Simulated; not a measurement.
# Deformation potentials of WS2 (Tungstenite) by GW, part 3 of 3

Does the cheap functional get the change of gap under strain right for WS2 (Tungstenite)?

A semilocal functional, HSE06 and G0W0, plane waves, PAW. Known limits of the many-body steps: not at the basis limit; no spin-orbit coupling; coarse k mesh.

So far. Step 20 (Biaxial in xy +0.5 %: G0W0): The gap on the mesh goes from 0.97 eV to 1.35 eV, a correction of +0.38 eV. Between the two edge states, bare exchange in place of the xc potential would open the gap by 4.61 eV, and correlation takes back 4.22 eV. Step 21 (Biaxial in xy +0.5 %: HSE06): The gap stands +0.52 eV against PBE.

**23. Uniaxial along x -4.0 %: PBE**

The input, input.yaml:

```yaml
crystal:
  lattice:
    - [3.027072, 0.0, 0.0]
    - [-1.513536, 2.7307513032, 0.0]
    - [0.0, 0.0, 12.323]
  atoms:
    - { symbol: W, position: [0.3329207519, 0.6658415037, 0.25] }
    - { symbol: W, position: [0.6670792481, 0.3341584963, 0.75] }
    - { symbol: S, position: [0.3361982848, 0.6723965695, 0.6202536973] }
    - { symbol: S, position: [0.6638017152, 0.3276034305, 0.1202536973] }
    - { symbol: S, position: [0.3361982848, 0.6723965695, 0.8797463027] }
    - { symbol: S, position: [0.6638017152, 0.3276034305, 0.3797463027] }
kpoints:
  mp_grid: { grid: [12, 12, 2] }
  band_path:
    path:
      - [0.0, 0.0, 0.0]
      - [0.5, 0.0, 0.0]
      - [0.33333333, 0.33333333, 0.0]
      - [0.0, 0.0, 0.5]
      - [0.5, 0.0, 0.5]
      - [0.33333333, 0.33333333, 0.5]
      - [0.1666666667, 0.1666666667, 0.0]
    npoints: 1
hamiltonian:
  xc: pbe
  pseudopotentials: { kind: paw, paw: { folder: soft_1 } }
scf:
  occupations: { method: fermi_dirac, width: 0.02 }
  n_extra_bands: 6
output:
  eigenvalues: true
  forces: true
  stress: true
```

Command:

```sh
$ dft run input.yaml --threads 4 --pin off --max-ram 138240MiB --backend cuda --events-out ev --progress --plain --runs-dir out --devices 1 --max-vram 26GiB
```

Elapsed: 5.7 s, on 1 × NVIDIA H100 80GB HBM3 (shared by 3 runs) with 4 threads of AMD EPYC 7R13 (Zen 3), shared host; peak memory 0.96 GiB; 5.2 s of CPU time.

This step gave:

| Property | Result |
| --- | --- |
| pressure | 8.837 GPa |
| gap | 0.9726 eV |
| valence top at | Γ |
| conduction bottom at | k = (0.333, -0.167, 0.000) |
| least direct gap | 2.136 eV |

The gap is indirect, with the least direct gap 1.16 eV higher. The pressure of 9 GPa says that this functional would expand the cell; it is kept.

**24. Uniaxial along x -4.0 %: G0W0**

This step: G0W0 on PBE, plane waves, PAW; PAW set soft_1.

input.yaml, the sections that differ from step 23:

```yaml
kpoints:
  mp_grid: { grid: [6, 6, 2] }
scf:
  occupations: { method: fixed }
gw:
  n_empty_bands: 399
  ecut_chi: 140
  qp_bands: [v2, c2]
  qp_kpoints: band_edges
  screening: { model: contour_deformation }
# crystal, hamiltonian: as in step 23
# output: removed
```

Run time: 28 s. Hardware: 1 × NVIDIA H100 80GB HBM3 (shared by 3 runs) with 4 threads; peak memory 2 GiB.

This step gave:

```yaml
bands_summed: 425
rpa_eps_infinity_on_this_mesh_eigenvalues: 6.463, 13.58, 13.73
plane_waves_in_the_screening_matrix: 341
g0w0_gap_on_the_mesh: 1.370 eV
k_of_the_valence_top: 0, 0, 0
k_of_the_conduction_bottom: 0.3333, -0.1667, 0
starting_gap_on_the_mesh: 0.9735 eV
least_direct_g0w0_gap_on_the_computed_points: 2.636 eV
```

The gap on the mesh goes from 0.97 eV to 1.37 eV, a correction of +0.40 eV. Between the two edge states, bare exchange in place of the xc potential would open the gap by 4.68 eV, and correlation takes back 4.29 eV.

**25. Uniaxial along x -4.0 %: HSE06**

This step: DFT, HSE06, plane waves, PAW; PAW set soft_1.

input.yaml: that of step 24 with these lines changed.

```diff
@@ -14,4 +14,14 @@
   mp_grid: { grid: [6, 6, 2] }
+  band_path:
+    path:
+      - [0.0, 0.0, 0.0]
+      - [0.5, 0.0, 0.0]
+      - [0.33333333, 0.33333333, 0.0]
+      - [0.0, 0.0, 0.5]
+      - [0.5, 0.0, 0.5]
+      - [0.33333333, 0.33333333, 0.5]
+      - [0.1666666667, 0.1666666667, 0.0]
+    npoints: 1
 hamiltonian:
-  xc: pbe
+  xc: hse06
   pseudopotentials: { kind: paw, paw: { folder: soft_1 } }
@@ -19,7 +29,8 @@
   occupations: { method: fixed }
-gw:
-  n_empty_bands: 399
-  ecut_chi: 140
-  qp_bands: [v2, c2]
-  qp_kpoints: band_edges
-  screening: { model: contour_deformation }
+  n_extra_bands: 6
+output:
+  eigenvalues: true
+  write_density: true
+  write_potential: true
+  elf: true
+  volumetric_format: npy
```

It took 17 s on 1 × NVIDIA H100 80GB HBM3 (shared by 3 runs) with 4 threads; peak memory 1.4 GiB.

Numbers from this step:

- gap: 1.504 eV
- valence top at: Γ
- conduction bottom at: k = (0.333, -0.167, 0.000)
- least direct gap: 2.682 eV

The gap stands +0.53 eV against PBE.

**26. Gaps under strain**

Gaps in eV; G0W0 is the start's gap plus the shift on one mesh and one count of bands for all cells.

| strain | PBE | G0W0@PBE | HSE06 | change, PBE | change, G0W0@PBE | change, HSE06 |
| --- | --- | --- | --- | --- | --- | --- |
| unstrained | 0.97 | 1.36 | 1.50 | - | - | - |
| hydrostatic -0.5 % | 0.95 | 1.33 | 1.47 | −0.027 | −0.028 | −0.029 |
| hydrostatic -1.0 % | 0.92 | 1.30 | 1.43 | −0.055 | −0.058 | −0.061 |
| uniaxial along z +2.0 % | 1.08 | 1.48 | 1.61 | +0.106 | +0.119 | +0.119 |
| biaxial in xy +0.5 % | 0.97 | 1.35 | 1.49 | −0.001 | −0.004 | −0.002 |
| uniaxial along x -4.0 % | 0.97 | 1.37 | 1.50 | +0.0003 | +0.011 | +0.008 |

**27. Summary of results**

- unstrained: PBE 0.97, G0W0@PBE 1.36, HSE06 1.50 eV
- hydrostatic -0.5 %: PBE 0.95, G0W0@PBE 1.33, HSE06 1.47 eV
- hydrostatic -1.0 %: PBE 0.92, G0W0@PBE 1.30, HSE06 1.43 eV
- uniaxial along z +2.0 %: PBE 1.08, G0W0@PBE 1.48, HSE06 1.61 eV
- biaxial in xy +0.5 %: PBE 0.97, G0W0@PBE 1.35, HSE06 1.49 eV
- uniaxial along x -4.0 %: PBE 0.97, G0W0@PBE 1.37, HSE06 1.50 eV

In words: Hydrostatic -0.5 %: the G0W0@PBE gap changes by under 0.03 eV, which these settings can't resolve. Hydrostatic -1.0 %: the G0W0@PBE gap changes by −0.06 eV. Uniaxial along z +2.0 %: the G0W0@PBE gap changes by +0.12 eV. Biaxial in xy +0.5 %: the G0W0@PBE gap changes by under 0.03 eV, which these settings can't resolve. The slope for hydrostatic strain is +0.058 eV for each per cent, between hydrostatic -1.0 % and unstrained. The slope for uniaxial z strain is +0.059 eV for each per cent, between unstrained and uniaxial along z +2.0 %. PBE misses the unstrained G0W0@PBE gap by −0.39 eV but its changes by 0.013 eV at most. HSE06 misses the unstrained G0W0@PBE gap by +0.14 eV but its changes by 0.003 eV at most. Levels are read on the mesh, at the zone's corners and at the band edges found on the unstrained path, so a valley that moves off them is missed. The count of screening plane waves jumps between cells, which leaves noise of a few hundredths of an eV in G0W0. The 6×6×2 mesh is coarse for this cell (its supercell is 19 Å along the shortest edge). The RPA ε∞ on it, from the PBE start, is 5.99 and 13.96; such meshes misread the long-range screening, most where the gap is narrow. The many-body steps are scalar-relativistic: spin-orbit coupling is not in them.

[Paths, hosts, dates, memory and timing lines, banners, echoed tables and standing remarks are left out of the program output.]

[Logs are printed without paths, hosts, clocks, repeated set-up lines and the standing remarks that a program may print on its own settings, such as how far it seeks lower states.]

[Runs of the session that timed out or met a known fault of the program may be left out.]

[Cells called generated may have been cut or substituted from an entry of the Crystallography Open Database or the Materials Project.]

[Hosts, paths, dates, database ids (printed as entryN), source tags and the programs' standing remarks are cut or masked in the printed files.]
